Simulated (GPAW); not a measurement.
**How CdS (Hawleyite) absorbs and reflects light**

Wanted: where CdS (Hawleyite) starts to absorb, how strongly, and its refractive index.

Program: GPAW 26.7.0. Level of theory: DFT, LDA, plane-wave PAW (GPAW data sets), scalar-relativistic, RPA, optical limit. Results are calculated unless marked as measured.

## 1. Starting point

It takes space group F-43m (No. 216, cubic). Conventional cell: a = 5.833 Å, b = 5.833 Å, c = 5.833 Å, α = 90.00°, β = 90.00°, γ = 90.00°. Nearest to Cd lie 4 S at 2.53 Å. Nearest to S lie 4 Cd at 2.53 Å. Farther neighbours and most contacts between anions are not listed.

Coordinates:

```
Cd S
1.0
     0.00000    2.91650    2.91650
     2.91650    0.00000    2.91650
     2.91650    2.91650    0.00000
Cd S
1 1
Cartesian
  0.0000 0.0000 0.0000
  4.3748 4.3748 4.3748
```

## 2. Bands for the response

The response needs many more empty bands than the density does.

This step: DFT, LDA, plane-wave PAW (GPAW data sets), scalar-relativistic, bands at fixed density (GPAW 26.7.0).

File nscf.py:

```python
from ase.dft.bandgap import bandgap
from gpaw import GPAW, FermiDirac

calc = GPAW('gs.gpw').fixed_density(kpts={'size': (10, 10, 10), 'gamma': True}, nbands=53, convergence={'bands': 47},
                                    occupations=FermiDirac(0.001), txt='nscf.txt')
print('gap (eV)', bandgap(calc, output=None)[0])
print('direct gap (eV)', bandgap(calc, direct=True, output=None)[0])
print('top band over the Fermi level (eV)', min(calc.get_eigenvalues(kpt=k)[46] for k in range(len(calc.get_ibz_k_points()))) - calc.get_fermi_level())
calc.write('full.gpw', mode='all')
```

Run with:

```sh
$ OMP_NUM_THREADS=1 python nscf.py
```

Numbers of over 12 decimals in the logs are rounded to 6 here.

Log:

```text
Diagonalizing LCAO Hamiltonian
Converting LCAO to pw mode
convergence criteria:
- Maximum integral of absolute [eigenst]ate change: 4e-08 eV^2 / valence electron
maximum number of iterations: 150

SCF iterations
|iter     |      energy | eigst |  dens |
|iter:   1||             | +3.86 |       |
|iter:   2||             | +2.55 |       |
|iter:   3||             | +1.52 |       |
|iter:   4||             | +0.31 |       |
|iter:   5||             | -0.65 |       |
|iter:   6||             | -1.55 |       |
|iter:   7||             | -2.30 |       |
|iter:   8||             | -3.14 |       |
|iter:   9||             | -3.92 |       |
|iter:  10||             | -4.75 |       |
|iter:  11||             | -5.54 |       |
|iter:  12||             | -6.36 |       |
|iter:  13||             | -6.92 |       |
|iter:  14||             | -7.31 |       |
|iter:  15||             | -7.72c|       |
SCF steps: 15
  __  _  _
 | _ |_)|_||  |
 |__||  | ||/\| - 26.7.0

Versions:
  Python: 3.12.14
  ASE:    3.29.0
  Numpy:  2.5.5
  Scipy:  1.18.1
  Libxc:  7.0.0

Input parameters:
  mode=PW(ecut=500.0),
  convergence={'bands': 47},
  gpts=array([24, 24, 24]),
  kpts=MonkhorstPack(size=(10, 10, 10), gamma=True),
  maxiter=150,
  nbands=53,
  occupations=Occupations(name='fermi-dirac', width=0.001, fixmagmom=False),
  parallel={},
  xc=XC(name='LDA')

--- standard output ---
gap (eV) 0.846873
direct gap (eV) 0.846873
top band over the Fermi level (eV) 40.353337
```

Run time: 2.8 min. Hardware: 1 thread of Arm Neoverse N1, shared host; peak memory 0.21 GiB.

Numbers from this step:

| Property | Result |
| --- | --- |
| gap on the k-mesh | 0.8469 eV |
| direct gap on the mesh | 0.8469 eV |

## 3. Dielectric function, RPA

Local fields let the induced charge screen the field inside the cell, which as a rule lowers ε, most along directions where the density is uneven.

This step: DFT, LDA, plane-wave PAW (GPAW data sets), scalar-relativistic, RPA, optical limit (GPAW 26.7.0).

File df.py:

```python
from gpaw.response.df import DielectricFunction

df = DielectricFunction('full.gpw', frequencies={'type': 'nonlinear', 'domega0': 0.03, 'omega2': 8},
                        ecut=50,
                        eta=0.15,
                        nbands=47,
                        txt='df.txt')
for direction in ['x']:
    df.get_dielectric_function(xc='RPA', direction=direction, filename=f'df_{direction}.csv')
```

Run with:

```sh
$ OMP_NUM_THREADS=1 python df.py
```

Log:

```text
Using integrator: PointIntegrator
NonLinearFrequencyDescriptor(from 0.000 to 57.067 eV, 482 points)
Nonperiodic BCs:  [False False False]
Using integrator: PointIntegrator
NonLinearFrequencyDescriptor(from 0.000 to 57.067 eV, 482 points)
Nonperiodic BCs:  [False False False]

Calculating chi0 body with:
    Ground state adapter containing:
    Number of spins: 1
    Number of kpoints: 1000
    Number of irreducible kpoints: 47
    Number of completely occupied states: 9
    Number of partially occupied states: 9

    Linear response parametrization:
    q_c: [0.0, 0.0, 0.0]
    Number of frequency points: 482
    Planewave cutoff: 50.0
    Number of bands: 47
    Number of planewaves: 51
    Broadening (eta): 0.15

Integrating chi0 body.

Symmetries of q_c:
    Direct symmetries (Uq -> q): 24
    Indirect symmetries (TUq -> q): 24
In total 48 allowed symmetries.

47 groups of equivalent kpoints. 95.3% reduction.

Integral kind: spectral function

Calculating chi0 optical extensions with:
    Ground state adapter containing:
    Number of spins: 1
    Number of kpoints: 1000
    Number of irreducible kpoints: 47
    Number of completely occupied states: 9
    Number of partially occupied states: 9

    Linear response parametrization:
    Number of frequency points: 482
    Planewave cutoff: 50.0
    Number of bands: 47
    Number of planewaves: 51
    Broadening (eta): 0.15
Integrating chi0 head and wings.

Symmetries of q_c:
    Direct symmetries (Uq -> q): 24
    Indirect symmetries (TUq -> q): 24
In total 48 allowed symmetries.

47 groups of equivalent kpoints. 95.3% reduction.

Integral kind: spectral function wings
```

It took 24 s on 1 thread; peak memory 0.28 GiB.

This step gave:

* electronic dielectric constant ε∞, mean over x, y and z (by symmetry where fewer were run): 6.930

Some rows of df_x.csv (energy; Re and Im without local fields; Re and Im with them):

```text
0.000000, 7.561104, -0.000000, 6.930307, -0.000000
0.429336, 7.838045, 0.276143, 7.205474, 0.275606
0.878195, 7.030168, 2.158736, 6.376811, 2.179117
1.347938, 7.792630, 0.960427, 7.107794, 0.951539
1.840057, 6.763595, 1.666799, 6.024413, 1.660532
2.356191, 7.222147, 1.959170, 6.409423, 1.920887
2.898142, 7.452965, 3.268944, 6.564694, 3.166695
3.467895, 8.151526, 4.319998, 7.118620, 3.989586
4.067647, 5.505062, 5.925977, 4.605526, 5.592287
4.699832, 6.551444, 4.808993, 5.034595, 4.202558
5.367152, 6.328642, 7.070699, 4.686107, 5.585489
6.072622, 1.556972, 8.169689, 1.223233, 6.217927
6.819608, 1.718984, 7.228399, 1.632384, 4.588403
7.611886, -2.039964, 6.602765, -0.121116, 5.321690
8.453705, -2.800510, 3.494873, -1.664355, 3.963508
9.349861, -1.545585, 2.155188, -1.087862, 2.225279
10.305790, -0.733263, 1.721176, -0.394499, 1.582373
11.327680, -0.678867, 1.654346, -0.130238, 1.515844
12.422601, -0.499960, 1.150059, -0.091277, 1.197026
13.598673, 0.005984, 0.897756, 0.233768, 0.843721
```

The Im ε, E ∥ x has structure finer than the step of the table below, so its rows give means over 0.25 eV, whole bins alone (the curve runs from 0 to 14.0 eV). Peaks (eV: height): 0.845: 2.25, 1.626: 2.88, 3.636: 5.52, 4.068: 5.59, 5.816: 7.01, 7.496: 5.73.

Sum at mesh points, not converged in k; values under the direct gap are tails of Lorentzian lines. Table of Im ε, E ∥ x by photon energy; means over each step:

```
photon energy (eV)  Im ε, E ∥ x
              0.25        0.126
              0.50        0.416
              0.75         1.58
              1.00         1.37
              1.25        0.820
              1.50         1.97
              1.75         2.13
              2.00         1.76
              2.25         1.96
              2.50         2.29
              2.75         2.73
              3.00         3.27
              3.25         3.26
              3.50         4.33
              3.75         4.89
              4.00         5.17
              4.25         4.79
              4.50         3.91
              4.75         4.37
              5.00         5.12
              5.25         5.07
              5.50         6.28
              5.75         6.80
              6.00         6.43
              6.25         5.43
              6.50         4.69
              6.75         4.45
              7.00         4.86
              7.25         5.04
              7.50         5.58
              7.75         4.98
              8.00         4.67
              8.25         4.59
              8.50         3.75
              8.75         2.90
              9.00         2.56
              9.25         2.29
              9.50         1.98
              9.75         1.73
             10.00         1.65
             10.25         1.58
             10.50         1.50
             10.75         1.49
             11.00         1.40
             11.25         1.46
             11.50         1.45
             11.75         1.35
             12.00         1.17
             12.25         1.13
             12.50         1.15
             12.75         1.08
             13.00        0.944
             13.25        0.834
             13.50        0.808
             13.75        0.922
```

Sum at mesh points, not converged in k. Table of reflectivity at normal incidence, E ∥ x by photon energy; read off at these points:

photon energy (eV), reflectivity at normal incidence, E ∥ x (%) and a bar from the least value:
```
    0.000       20.2 #########
    0.250       20.4 #########
    0.500       21.2 ##########
    0.750       22.6 ############
    1.000       18.0 #######
    1.250       19.8 #########
    1.500       22.7 ############
    1.750       18.6 #######
    2.000       19.5 ########
    2.250       20.3 #########
    2.500       21.6 ##########
    2.750       21.7 ###########
    3.000       22.2 ###########
    3.250       21.4 ##########
    3.500       25.3 ##############
    3.636       26.5 ################
    3.750       23.8 #############
    4.000       25.7 ###############
    4.250       22.8 ############
    4.500       19.6 ########
    4.750       22.8 ############
    5.000       24.7 ##############
    5.250       23.9 #############
    5.500       27.9 #################
    5.750       29.8 ###################
    5.867       31.3 #####################
    6.000       30.7 ####################
    6.250       29.1 ##################
    6.500       26.2 ###############
    6.750       23.3 ############
    7.000       25.6 ###############
    7.250       26.1 ###############
    7.500       31.5 #####################
    7.750       32.0 #####################
    8.000       32.2 ######################
    8.250       35.5 #########################
    8.500       40.0 ##############################
    8.750       38.8 #############################
    9.000       35.4 #########################
    9.250       34.6 ########################
    9.500       35.0 #########################
    9.750       31.1 #####################
   10.000       28.5 ##################
   10.250       25.7 ###############
   10.500       25.3 ##############
   10.750       22.3 ###########
   11.000       22.2 ###########
   11.250       19.3 ########
   11.500       21.7 ###########
   11.750       22.5 ###########
   11.944       23.2 ############
   12.000       22.9 ############
   12.250       18.1 #######
   12.500       20.1 #########
   12.750       19.3 ########
   13.000       21.1 ##########
   13.250       17.1 ######
   13.500       12.9 #
   13.750       11.8
```

The Im ε, E ∥ x has structure finer than the step of the table below, so its rows give means over 0.25 eV, whole bins alone (the curve runs from 0 to 14.0 eV). Peaks (eV: height): without local fields 0.845: 2.23, 1.626: 2.87, 3.636: 5.86, 4.024: 5.97, 5.816: 9.28, 7.381: 7.92; with local fields 0.845: 2.25, 1.626: 2.88, 3.636: 5.52, 4.068: 5.59, 5.816: 7.01, 7.496: 5.73.

Sum at mesh points, not converged in k; values under the direct gap are tails of Lorentzian lines. The Im ε, E ∥ x by photon energy; means over each step:

```
photon energy (eV)  without local fields  with local fields
              0.25                 0.127              0.126
              0.50                 0.416              0.416
              0.75                  1.57               1.58
              1.00                  1.36               1.37
              1.25                 0.825              0.820
              1.50                  1.98               1.97
              1.75                  2.13               2.13
              2.00                  1.78               1.76
              2.25                  1.99               1.96
              2.50                  2.36               2.29
              2.75                  2.82               2.73
              3.00                  3.39               3.27
              3.25                  3.43               3.26
              3.50                  4.66               4.33
              3.75                  5.14               4.89
              4.00                  5.52               5.17
              4.25                  5.03               4.79
              4.50                  4.21               3.91
              4.75                  5.02               4.37
              5.00                  5.99               5.12
              5.25                  6.25               5.07
              5.50                  8.01               6.28
              5.75                  8.95               6.80
              6.00                  8.44               6.43
              6.25                  7.28               5.43
              6.50                  6.54               4.69
              6.75                  6.81               4.45
              7.00                  7.40               4.86
              7.25                  7.47               5.04
              7.50                  7.37               5.58
              7.75                  6.07               4.98
              8.00                  5.26               4.67
              8.25                  4.49               4.59
              8.50                  3.34               3.75
              8.75                  2.73               2.90
              9.00                  2.48               2.56
              9.25                  2.23               2.29
              9.50                  1.97               1.98
              9.75                  1.81               1.73
             10.00                  1.76               1.65
             10.25                  1.71               1.58
             10.50                  1.66               1.50
             10.75                  1.68               1.49
             11.00                  1.59               1.40
             11.25                  1.66               1.46
             11.50                  1.52               1.45
             11.75                  1.32               1.35
             12.00                  1.10               1.17
             12.25                  1.15               1.13
             12.50                  1.08               1.15
             12.75                 0.980               1.08
             13.00                 0.860              0.944
             13.25                 0.821              0.834
             13.50                 0.842              0.808
             13.75                 0.945              0.922
```

The loss function −Im 1/ε at q → 0, E ∥ x has structure finer than the step of the table below, so its rows give means over 0.5 eV, whole bins alone (the curve runs from 0 to 14.0 eV). Peaks (eV: height): 13.43: 1.26.

Sum at mesh points, not converged in k; values under the direct gap are tails of Lorentzian lines. Table of loss function −Im 1/ε at q → 0, E ∥ x by energy loss; means over each step:

| energy loss (eV) | loss function −Im 1/ε at q → 0, E ∥ x |
| --- | --- |
| 0.5 | 0.00931 |
| 1.0 | 0.0316 |
| 1.5 | 0.0365 |
| 2.0 | 0.0430 |
| 2.5 | 0.0468 |
| 3.0 | 0.0619 |
| 3.5 | 0.0709 |
| 4.0 | 0.103 |
| 4.5 | 0.118 |
| 5.0 | 0.110 |
| 5.5 | 0.112 |
| 6.0 | 0.149 |
| 6.5 | 0.202 |
| 7.0 | 0.192 |
| 7.5 | 0.183 |
| 8.0 | 0.209 |
| 8.5 | 0.228 |
| 9.0 | 0.320 |
| 9.5 | 0.409 |
| 10.0 | 0.542 |
| 10.5 | 0.627 |
| 11.0 | 0.687 |
| 11.5 | 0.681 |
| 12.0 | 0.820 |
| 12.5 | 0.875 |
| 13.0 | 1.05 |
| 13.5 | 1.16 |

Optical constants at common wavelengths, from n + ik = √ε:

| wavelength (nm) | n | k | R (%) | 1/α |
| --- | --- | --- | --- | --- |
| 1550 | 2.73 | 0.374 | 22.3 | 330 nm |
| 800 | 2.75 | 0.447 | 22.8 | 142 nm |
| 532 | 2.55 | 0.386 | 20.0 | 110 nm |
| 405 | 2.63 | 0.643 | 22.6 | 50 nm |
| 308 | 2.52 | 1.106 | 25.9 | 22 nm |
| 248 | 2.37 | 1.112 | 24.8 | 18 nm |
| 193 | 1.71 | 1.423 | 27.0 | 11 nm |

Below the direct gap, k and the depth come from the tails of the Lorentzian lines, not from transitions.

Rows near the edge hang on the gap, which this functional as a rule makes too small, and phonon-assisted absorption is left out.

## 4. Results

```yaml
electronic_dielectric_constant_eps_infinity_mean_over_x_y_and_z_by_symmetry_where_fewer_were_run_rpa: 6.93
```

What this shows: At this level (LDA, RPA) CdS has ε∞ = 6.93 and n = 2.73 at 1550 nm. On the mesh the gap is 0.85 eV and the least direct gap 0.85 eV. Local fields change the static value along x from 7.56 to 6.93 (-8 %). Excitons and phonon-assisted transitions are missing; LDA gaps are as a rule too small, which pulls the onset down and ε∞ up. In this version of GPAW the matrix elements of the optical limit are incomplete, which can lower ε − 1 by up to a tenth where first-row anions or d states rule, and shift it by more in d metals. The sum runs over mesh points 0.19 Å⁻¹ apart with no interpolation, so peaks are partly noise of the mesh; over so small a direct gap single mesh points weigh heavily, so ε∞, n and their changes from run to run can be far off.

[Machine, clock and banner lines and Python warnings are left out of the logs.]

[Logs are printed without paths, hosts, clocks, repeated set-up lines and the standing remarks that a program may print on its own settings, such as how far it seeks lower states.]

[Hosts, paths, dates, database ids (printed as entryN), source tags and the programs' standing remarks are cut or masked in the printed files.]
